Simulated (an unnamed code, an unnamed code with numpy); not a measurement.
## ThTeO: photoexcited carriers and the lattice

Aim: how do the phonons, stress and gap of ThTeO respond when electrons are lifted over the gap?

Calculated with the unnamed code; DFT PBEsol, scalar-relativistic, plane waves, PAW.

Report form: the programs' logs are mostly left out.

### Step 1. Set-up

It takes space group P4/nmm (No. 129, tetragonal). Conventional cell: a = 4.128 Å, b = 4.128 Å, c = 7.558 Å, α = 90.00°, β = 90.00°, γ = 90.00°. Nearest to Th lie 4 O at 2.43 Å and 6 Te at 3.27 to 4.05 Å and 4 Th at 3.90 Å. Nearest to Te lie 6 Th at 3.27 to 4.05 Å and 4 Te at 3.56 Å. Nearest to O lie 4 Th at 2.43 Å. Farther neighbours and most contacts between anions are not listed.

As a file:

```cif
data_structure
_symmetry_space_group_name_H-M 'P4/nmm:1'
_symmetry_Int_Tables_number 129
_cell_length_a 4.1280
_cell_length_b 4.1280
_cell_length_c 7.5580
_cell_angle_alpha 90.000
_cell_angle_beta 90.000
_cell_angle_gamma 90.000
_cell_volume 128.79
loop_
_atom_site_label
_atom_site_type_symbol
_atom_site_symmetry_multiplicity
_atom_site_Wyckoff_symbol
_atom_site_fract_x
_atom_site_fract_y
_atom_site_fract_z
_atom_site_occupancy
Th1 Th 2 c 0.50000 0.00000 0.17081 1
Te1 Te 2 c 0.50000 0.00000 0.63480 1
O1 O 2 a 0.00000 0.00000 0.00000 1
```

### Step 2. The cell as tabulated

The cell keeps its given size, so that the results do not carry the functional's error in volume. The ions relax in it.

File input.yaml:

```yaml
crystal:
  lattice:
    - [4.128, 0.0, 0.0]
    - [0.0, 4.128, 0.0]
    - [0.0, 0.0, 7.558]
  atoms:
    - { symbol: Th, position: [0.5, 0.0, 0.17081] }
    - { symbol: Th, position: [0.0, 0.5, 0.82919] }
    - { symbol: Te, position: [0.5, 0.0, 0.6348] }
    - { symbol: Te, position: [0.0, 0.5, 0.3652] }
    - { symbol: O, position: [0.0, 0.0, 0.0] }
    - { symbol: O, position: [0.5, 0.5, 0.0] }
kpoints:
  mp_grid: { grid: [10, 10, 6] }
hamiltonian:
  xc: pbesol
scf:
  occupations: { method: gaussian, width: 0.01 }
output:
  forces: true
  stress: true
  eigenvalues: true
  populations: true
  write_density: true
  write_potential: true
  elf: true
  volumetric_format: npy
relax:
  adjacent_minimum: "off"
  f_tol: 0.001
  max_steps: 60
```

Run with:

```console
> dft run input.yaml --threads 4 --pin off --max-ram 9216MiB --backend cpu --events-out ev --progress --plain --runs-dir out
```

The job ended after 35 s (4 threads of Arm Neoverse V2, shared host; peak memory 0.79 GiB; 2.3 min of CPU time).

Step by step:

| step | energy less that of the first step (eV) | largest force component (eV/Å) |
| --- | --- | --- |
| 1 | 0.0000 | 0.4517 |
| 2 | 0.0539 | 1.0593 |
| 3 | -0.0114 | 0.0159 |
| 4 | -0.0114 | 0.0020 |
| 5 | -0.0114 | 0.0004 |

Relaxation step 2 was tried and not accepted.

Forces are held to the 16 operations that the run works with; a distortion that breaks them can't arise in this run.

The atoms that moved most (Å):

| atom | dx | dy | dz | length |
| --- | --- | --- | --- | --- |
| Th1 | 0.000 | 0.000 | -0.025 | 0.025 |
| Th2 | 0.000 | 0.000 | 0.025 | 0.025 |

This step gave:

- free energy: -41047.8792 eV
- pressure: -2.064 GPa
- energy per atom: -6841.3132 eV
- volume per atom: 21.47 Å³/atom
- VBM k: 0, 0, 0
- CBM k: 0, 0, 0
- gap on the ground-state mesh: 0.1254 eV
- direct gap on the ground-state mesh: 0.1254 eV

Electrostatic potential energy in the ac plane at fractional y = 0.000, with atoms of Th and Te and O within 0.2 Å of it. With pseudopotentials it is smooth inside the atoms' cores, unlike the true potential.

Values in eV, 24 rows by 14 columns, each cell a mean:
```
-35 -25   2  14  14  12  11  10  11  12  14  13  -9 -28
-12  -3  13  15  15  15  14  14  14  15  15  15   8  -6
 13  14  16  16  16  16  15  15  16  16  16  16  15  14
 15  15  16  16  16  15  15  15  15  16  16  16  16  15
 15  15  16  15  14  13  11  10  11  13  15  16  16  15
 16  16  15  14   9   2  -3  -4  -2   4  12  15  16  16
 16  16  15  12   0  -4   8  12   3  -4   5  13  16  16
 17  16  14   8  -4  12  26  26  24   5  -2  10  15  16
 17  17  14   6  -4  18  26  26  26  11  -3   9  15  17
 17  17  14   8  -4  10  26  26  23   4  -1  10  16  17
 18  17  16  12   1  -4   5   9   1  -4   6  13  17  17
 18  18  17  15  10   4  -2  -3   0   6  13  16  17  18
 18  18  17  17  15  14  12  11  13  14  16  17  17  18
 18  17  17  17  16  15  14  14  15  15  16  17  17  17
 17  17  16  16  14  13  12  12  13  14  15  16  17  17
 17  16  15  14  11   8   5   5   6   9  12  14  16  17
 16  16  14  11   5  -2 -11 -13  -8   0   7  12  15  16
 16  15  11   6  -9 -28 -47 -51 -41 -22  -1   7  13  15
 15  14   9   1 -24 -52 -65 -66 -62 -45 -11   4  12  14
 15  14   8  -2 -33 -61 -66 -66 -66 -56 -18   1  11  14
 14  13   9   0 -28 -57 -66 -66 -65 -51 -14   3  11  14
  1   6  10   5 -13 -36 -57 -59 -51 -30  -4   7  10   4
-29 -20   4   9   2  -9 -21 -25 -17  -6   5  10  -5 -23
-44 -32  -4  11   9   5   1   0   2   6  11  11 -16 -36
```
Columns run along a (4.1 Å; values clipped at the 3rd and 97th percentile), rows up along c (7.6 Å). Atoms in or near the plane, at fractional coordinates: Th at (0.50, 0.17), Te at (0.50, 0.63), O at (0.00, 0.00).

Valence density in the ac plane at fractional y = 0.000, with atoms of Th and Te and O within 0.2 Å of it. It is the smooth field of the valence electrons, not physical close to the nuclei.

Ten steps, logarithmic in the rise over the least value, from '_' (0 e/Å³) to '@' (16 e/Å³), each cell a mean:
```
##**==::..__________..--++##
++++--..____________..::==++
--::..________________..::::
....________......________..
______......::::......______
____....::::------::::..____
____..::--==****++==::....__
____..::==**%%@@%%**--::..__
____..::==##@@@@%%**--::..__
____..::==**%%@@%%++--::____
______..--==****++--::..____
______..::::------::..______
________....::::....________
__________........__________
____________....____________
__________..::::....________
______..::::--==--::..______
______..--==++++====::..____
____..::============--::____
____..::====----==++==::..__
::::::::==++==--==++==::::::
====--::====++++++==--::--==
##**==::::--======--::--++**
%%##++--....::::::..::--**##
```
Columns run along a (4.1 Å), rows up along c (7.6 Å). Atoms in or near the plane, at fractional coordinates: Th at (0.50, 0.17), Te at (0.50, 0.63), O at (0.00, 0.00).

ELF in the ac plane at fractional y = 0.000, with atoms of Th and Te and O within 0.2 Å of it. It is the smooth field of the valence electrons, not physical close to the nuclei.

Ten even steps from '0' (0.01) to '9' (0.84), each cell a mean:
```
68961000003798
99841000002589
76411122111257
22112455542112
01246776775311
12577655567731
23786532457863
24775300136863
13775200036762
12675300146741
01466543466620
00257776776410
00126899874200
00012466642100
11000122110001
11001234310011
11013689852011
11127999995201
00149832598300
11159600188401
54249810388324
98537987895369
89843799963599
47961256422796
```
Columns run along a (4.1 Å), rows up along c (7.6 Å). Atoms in or near the plane, at fractional coordinates: Th at (0.50, 0.17), Te at (0.50, 0.63), O at (0.00, 0.00).

### Step 3. Ground state, excited electrons 0 e/cell

A self-consistent run at this geometry gives its density, potential and energy.

File input.yaml:

```yaml
crystal:
  lattice:
    - [4.128, 0.0, 0.0]
    - [0.0, 4.128, 0.0]
    - [0.0, 0.0, 7.558]
  atoms:
    - { symbol: Th, position: [0.5, 0.0, 0.1674513186] }
    - { symbol: Th, position: [0.0, 0.5, 0.8325486814] }
    - { symbol: Te, position: [0.5, 0.0, 0.6349313001] }
    - { symbol: Te, position: [0.0, 0.5, 0.3650686999] }
    - { symbol: O, position: [0.0, 0.0, 0.0] }
    - { symbol: O, position: [0.5, 0.5, 0.0] }
kpoints:
  mp_grid: { grid: [8, 8, 4] }
hamiltonian:
  xc: pbesol
scf:
  occupations: { method: fermi_dirac, width: 0.026 }
  n_extra_bands: 12
output:
  forces: true
  stress: true
  eigenvalues: true
  populations: true
```

The job ended after 4.6 s (4 threads; peak memory 0.67 GiB; 17 s of CPU time).

Numbers from this step:

```
free energy                         : -41047.8789 eV
energy at zero smearing             : -41047.8788 eV
energy per atom                     : -6841.3131 eV
gap on the ground-state mesh        : 0.1255 eV
direct gap on the ground-state mesh : 0.1255 eV
```

### Step 4. Phonons, excited electrons 0 e/cell

Small displacements give forces, and their differences give the force constants; the supercell sets the range that they can have.

input.yaml: that of step 3 with these lines changed.

```diff
@@ -20,5 +20,5 @@
 output:
-  forces: true
-  stress: true
   eigenvalues: true
-  populations: true
+phonons:
+  method: fd
+  supercell: [1, 1, 1]
```

Wall time 51 s (4 threads); peak memory 0.99 GiB.

Numbers from this step:

| Property | Result |
| --- | --- |
| point group | 4/mmm |

### Step 5. Self-consistent run, excited carriers

input.yaml: that of step 4 with these lines changed.

```diff
@@ -17,8 +17,8 @@
 scf:
-  occupations: { method: fermi_dirac, width: 0.026 }
+  occupations: { method: fermi_dirac, width: 0.026, conduction_electrons: 0.06 }
   n_extra_bands: 12
 output:
+  forces: true
+  stress: true
   eigenvalues: true
-phonons:
-  method: fd
-  supercell: [1, 1, 1]
+  populations: true
```

Run time: 5.4 s. Hardware: 4 threads; peak memory 0.65 GiB.

### Step 6. Phonons, excited electrons 0.06 e/cell

input.yaml: that of step 5 with these lines changed.

```diff
@@ -20,5 +20,5 @@
 output:
-  forces: true
-  stress: true
   eigenvalues: true
-  populations: true
+phonons:
+  method: fd
+  supercell: [1, 1, 1]
```

It took 52 s on 4 threads; peak memory 0.98 GiB.

### Step 7. Self-consistent run, excited carriers

input.yaml, the sections that differ from step 6:

```yaml
scf:
  occupations: { method: fermi_dirac, width: 0.026, conduction_electrons: 0.24 }
  n_extra_bands: 12
output:
  forces: true
  stress: true
  eigenvalues: true
  populations: true
# crystal, kpoints, hamiltonian: as in step 6
# phonons: removed
```

The job ended after 5.8 s (4 threads; peak memory 0.65 GiB; 22 s of CPU time).

### Step 8. Phonons, excited electrons 0.24 e/cell

input.yaml: that of step 7 with these lines changed.

```diff
@@ -20,5 +20,5 @@
 output:
-  forces: true
-  stress: true
   eigenvalues: true
-  populations: true
+phonons:
+  method: fd
+  supercell: [1, 1, 1]
```

Elapsed: 56 s, on 4 threads; peak memory 0.98 GiB.

### Step 9. The series

This step: DFT PBEsol, scalar-relativistic, plane waves, PAW (unnamed code with numpy post-processing).

At the cell of the ground state; adiabatic phonons, no LO-TO term. Series, by row:

| x electrons a cell held in the conduction bands (e/cell) | carriers (cm^-3) | pressure change (GPa) | gap between the band sets (eV) | Fermi level - valence top (eV) | largest force component (eV/Å) | highest Γ mode (cm⁻¹) | lowest optical Γ mode (cm⁻¹) | lowest mode off Γ (cm⁻¹) |
| --- | --- | --- | --- | --- | --- | --- | --- | --- |
| 0 | 0 | -0.002 | 0.1255 | - | 7.00e-4 | 391.5 | 82.5 | - |
| 0.06 | 4.66e20 | -0.175 | 0.1451 | - | 0.047 | 378.1 | 82.8 | - |
| 0.24 | 1.86e21 | -0.442 | 0.2044 | - | 0.0977 | 373.8 | 78.7 | - |

Table of frequency by x electrons a cell held in the conduction bands:

| x electrons a cell held in the conduction bands (e/cell) | highest Γ mode (cm⁻¹) | lowest optical Γ mode (cm⁻¹) |
| --- | --- | --- |
| 0.0000 | 392 | 82.5 |
| 0.0600 | 378 | 82.8 |
| 0.2400 | 374 | 78.7 |

### Step 10. Results

| Quantity | Value |
| --- | --- |
| x electrons a cell held in the conduction bands (e/cell), first and last | 0 and 0.24 |
| carriers (cm^-3), first and last | 0 and 1.86e21 |
| pressure change (GPa), first and last | -0.002 and -0.442 |
| gap between the band sets (eV), first and last | 0.1255 and 0.2044 |
| largest force component (eV/Å), first and last | 7.00e-4 and 0.0977 |
| highest Γ mode (cm⁻¹), first and last | 391.5 and 373.8 |
| lowest optical Γ mode (cm⁻¹), first and last | 82.5 and 78.7 |

With 0.24 excited electrons a cell the highest zone-centre frequency falls by 4.5 %. The highest zone-centre frequency goes from 392 to 374 cm⁻¹ at the last point. At the last point the carriers lower the mean pressure on the clamped cell by 0.4 GPa. Frequencies are ranked by size, not followed by pattern, so where modes cross a single mode can soften far more than these figures show. In the members of the series only the zone centre was solved for the phonons. The ions stay at their ground-state places. The gap column is the Kohn–Sham value and leaves out the change in screened exchange among the carriers. Electrons and holes keep separate Fermi levels, as after a light pulse and before recombination. Spin–orbit coupling is left out, which can shift and split bands of the heavier elements.

[Launcher and loader lines and one remark on files are left out of these logs.]

[Logs are printed without paths, hosts, clocks, repeated set-up lines and the standing remarks that a program may print on its own settings, such as how far it seeks lower states.]

[Hosts, paths, dates, database ids (printed as entryN), source tags and the programs' standing remarks are cut or masked in the printed files.]
